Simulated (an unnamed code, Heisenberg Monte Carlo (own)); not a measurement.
# NaNiO2: checking a spin model with pencil and paper

The couplings of NaNiO2 come from one DFT run. What ordering temperature do they give in mean field, and can the program's values be reproduced by hand?

Method: PBEsol with U = 6 eV on Ni d; plane-wave spin-polarised DFT, collinear, default PAW files, exchange couplings from one run's states, in the unnamed code.

The experiments to compare with:

For NaNiO2, monoclinic Jahn-Teller distorted layered structure (30 g polycrystalline, solid-state synthesis in O2), “Ordering and Spin Waves in NaNiO2 : A Stacked Quantum Ferromagnet” (2004, arxiv:cond-mat/0409727) gives, by SQUID susceptibility and neutron diffraction: ordering temperature (Neel temperature) about 23 K [rounded order parameter near the transition; FC/ZFC splitting below about 10 K indicates …].

In doubt: couplings from runs with rigid moments are approximate, which bears on exchange couplings and what follows from them.

### Step 1. The structure

It takes space group C2/m (No. 12, monoclinic). Conventional cell: a = 5.330 Å, b = 2.860 Å, c = 5.590 Å, α = 90.00°, β = 110.50°, γ = 90.00°. Nearest to Na lie 6 O at 2.29 to 2.34 Å. Nearest to Ni lie 6 O at 1.95 to 2.17 Å. Nearest to O lie 3 Ni at 1.95 to 2.17 Å and 3 Na at 2.29 to 2.34 Å. Farther neighbours and most contacts between anions are not listed.

### Step 2. Given

The input, input.yaml:

```yaml
crystal:
  lattice:
    - [5.33, -2.86, 0.0]
    - [5.33, 0.0, 0.0]
    - [-1.9576592612, 0.0, 5.2359975379]
  atoms:
    - { symbol: Na, position: [0.0, 0.5, 0.5] }
    - { symbol: Na, position: [0.5, 0.5, 0.5] }
    - { symbol: Ni, position: [0.0, 0.0, 0.0], spin: 1.1 }
    - { symbol: Ni, position: [0.5, 0.0, 0.0], spin: -1.1 }
    - { symbol: O, position: [0.0, 0.278, 0.795] }
    - { symbol: O, position: [0.5, 0.278, 0.795] }
    - { symbol: O, position: [0.0, 0.722, 0.205] }
    - { symbol: O, position: [0.5, 0.722, 0.205] }
magnetization:
  spin_polarized: true
kpoints:
  mp_grid: { grid: [6, 12, 6] }
  band_path:
    path:
      - [0.0, 0.0, 0.0]
      - [-0.5, 0.0, 0.0]
      - [-0.5, 0.0, 0.5]
      - [0.0, 0.0, 0.5]
      - [0.0, 0.0, 0.0]
      - [-0.5, -0.5, 0.5]
      - [-1.0, -0.5, 0.5]
    npoints: 11
hamiltonian:
  xc: pbesol
  hubbard:
    sites: [{ species: Ni, l: d, u_eff: 6.0, starting_ns: occupation_matrices }]
    projectors: ortho-atomic
scf:
  occupations: { method: fermi_dirac, width: 0.05 }
  lower_state_search: "off"
output:
  write_bands: true
  eigenstates:
    nscf_kmesh: { grid: [7, 14, 6] }
    top_band: c78
    exchange_couplings: { magnetic: [{ species: Ni }] }
checkpoint:
  read: ground.run
```

Command:

```console
> dft run input.yaml --threads 4 --pin off --max-ram 8192MiB --backend cpu --events-out ev --progress --plain --runs-dir out
```

Numbers of over 12 decimals in the logs are rounded to 6 here.

Output:

```text
[...]
k-point 0 ↑: bands = [... 35 lower, 7.4864, 7.6758, 7.8944, 8.6393, 9.8386, 11.3903, 11.6495, 13.2075, ... 6 higher]
  k-point 1 ↑: bands = [... 35 lower, 7.2935, 7.6585, 7.8490, 8.6083, 9.8456, 11.3949, 11.6532, 13.5449, ... 6 higher]
  k-point 2 ↑: bands = [... 35 lower, 6.9836, 7.6241, 7.7867, 8.5503, 9.8587, 11.4044, 11.6532, 14.3810, ... 6 higher]
  k-point 133 ↓: bands = [... 35 lower, 7.3379, 7.5047, 7.5096, 7.5786, 9.7859, 11.2517, 11.3707, 15.9519, ... 6 higher]
Occupation matrices written to <dir>
[key lines of the parts left out:]
SCF converged after 20 iterations
Magnetization: -0.0000 μB (39.0000 up, 39.0000 down)
Free energy (F): -16799.481729 eV
Fermi energy:    8.763411 eV
```

The job ended after 24 min (4 threads of Intel Xeon at 2.70GHz, shared host; peak memory 3 GiB; 1.6 h of CPU time).

This run about the antiferromagnetic state, at constrained moments, gave the couplings below. The convention is E = −Σ J_ij e_i·e_j over ordered pairs of unit vectors, so every pair counts twice and J > 0 favours parallel moments. The Ni atoms that carry the moments see the same couplings, so one of them stands for all; s is +1 for neighbours whose moment is parallel in this state and −1 for opposed ones.

| distance (Å) | neighbours z | s | J (meV) |
| --- | --- | --- | --- |
| 2.86 | 2 | +1 | 2.42 |
| 3.02 | 4 | -1 | -0.518 |
| 5.05 | 4 | -1 | 0.0207 |
| 5.33 | 2 | +1 | -0.0754 |
| 5.47 | 4 | -1 | 0.026 |
| 5.59 | 2 | +1 | -0.0047 |
| 5.72 | 2 | +1 | 0.0229 |
| 6.05 | 4 | +1 | 0.921 |
| 6.23 | 2 | +1 | 0.0802 |
| 6.28 | 4 | +1 | 0.201 |

Shells beyond 6.28 Å are left out: from this cut on the running sum stays, over the next shells, within 2.5 % of the sum out to 11.5 Å, so closeness to the program's value is partly built in; the exercise shows the formula.

### Step 3. The molecular field

In mean field each spin sees h = 2 J₀ m along its own direction, with J₀ = Σ z s J (the 2 comes from counting each pair twice). For classical unit spins m = coth x − 1/x with x = h/k_BT, which is x/3 for small x, so order sets in at k_BT = 2 J₀/3.

| distance (Å) | z × s × J | term (meV) | running J₀ (meV) | 2 J₀/3k_B (K) |
| --- | --- | --- | --- | --- |
| 2.86 | 2 × (+1) × (2.42) | 4.84 | 4.84 | 37.4 |
| 3.02 | 4 × (-1) × (-0.518) | 2.07 | 6.91 | 53.5 |
| 5.05 | 4 × (-1) × (0.0207) | -0.0828 | 6.83 | 52.8 |
| 5.33 | 2 × (+1) × (-0.0754) | -0.151 | 6.68 | 51.7 |
| 5.47 | 4 × (-1) × (0.026) | -0.104 | 6.57 | 50.9 |
| 5.59 | 2 × (+1) × (-0.0047) | -0.0094 | 6.56 | 50.8 |
| 5.72 | 2 × (+1) × (0.0229) | 0.0458 | 6.61 | 51.1 |
| 6.05 | 4 × (+1) × (0.921) | 3.68 | 10.3 | 79.6 |
| 6.23 | 2 × (+1) × (0.0802) | 0.160 | 10.5 | 80.9 |
| 6.28 | 4 × (+1) × (0.201) | 0.804 | 11.3 | 87.1 |

With k_B = 0.08617 meV/K: T = 2 × 11.26 / (3 × 0.08617) = 87.1 K. The program, summing all shells, gives 87.1 K.

### Step 4. Energies of other orders

The energy of a collinear order is −Σ z s J a spin, with the signs s of that order. Summed by program over every pair out to 11.5 Å, against the free energies of self-consistent runs at a smearing of 0.05 eV (meV a magnetic atom, above «antiferro q=(1/2,1/2,0) +−»; q in fractions of the reciprocal vectors of the smallest cell):

| typed order | from the couplings | self-consistent | largest moment (μB) |
| --- | --- | --- | --- |
| ferro + | 3.85 | 1.84 | 1.14 |
| antiferro q=(1/2,1/2,1/2) +− | 1.99 | 1.99 | 1.13 |
| antiferro q=(0,0,1/2) +− | 5.59 | 4.72 | 1.13 |
| antiferro q=(0,1/2,1/2) +− | 11.3 | 10.3 | 1.10 |
| antiferro q=(0,1/2,0) +− | 13.0 | 12.4 | 1.09 |

### Step 5. Results

```json
{"J₀ from the table": "11.3 meV", "mean-field temperature by hand": "87.1 K", "mean-field temperature of the program": "87.1 K"}
```

**Reading.** The table gives J₀ = 11.3 meV and a mean-field temperature of 87.1 K, 0.018 % from the program's value. Summed by distance, the neighbours at 2.86 Å support the order most, with 4.84 meV. The couplings miss the energies of the other orders by up to 109 %; leaving out the last 1 Å of pairs moves the sums by up to 0.0352 meV. Fluctuations lower the estimate: 63.6 K by Tyablikov, 63.7 K by Monte Carlo (own code), smoothed heat-capacity peak and 69.4 K by its susceptibility peak, against 87.1 K in mean field. Possible causes of the miss against experiment: the U used is a customary value (see the range over U).

To bear in mind: The temperatures are classical; the common factor (S+1)/S = 3 would raise each of them and widen every miss. On simple test lattices, Monte Carlo cells of this size put the heat-capacity peak about 5 % under the transition. Couplings at another state differ pair by pair by 17 % of their summed size (both at rigid moments); this tests the other formula, not the couplings tabled. In sibling runs with other settings (the kind of rotation, the Hubbard U, the functional and Hund's J; 7 of 7 at rigid moments) this order is in none of them the lowest by its couplings. This exercise is set only for crystals whose listed pairs give the program's mean-field value within 4 %, so that agreement is no test of the method. Temperatures are for classical spins of fixed length. The cell is a database entry; whether it is the phase that this substance takes at low temperature was not checked, so the results belong to this structure alone. The program's own search for lower states was off in the run that this rests on.

Comparison with the measured values:

```
                quantity  measured  mean field, by hand        Tyablikov  Monte Carlo (own code), smoothed heat-capacity peak  its susceptibility peak
ordering temperature (K)        23      87.1 (+278.7 %)  63.6 (+176.4 %)                                      63.7 (+176.9 %)          69.4 (+201.8 %)
```

Measured values from arxiv:cond-mat/0409727 (2004).

How well it matches: For the ordering temperature, of the levels listed nearest comes Tyablikov (+176.4 %) and farthest mean field, by hand (+278.7 %). No cell relaxation is part of this session.

[Logs and program files are shortened in this print: banners, set-up blocks, solver, clock and traceback lines can be left out without a mark of their own.]

[Logs are printed without paths, hosts, clocks, repeated set-up lines and the standing remarks that a program may print on its own settings, such as how far it seeks lower states.]

[Hosts, paths, dates, database ids (printed as entryN), source tags and the programs' standing remarks are cut or masked in the printed files.]

[Where a cell is said to come from a database of computed structures, the database is the Materials Project.]
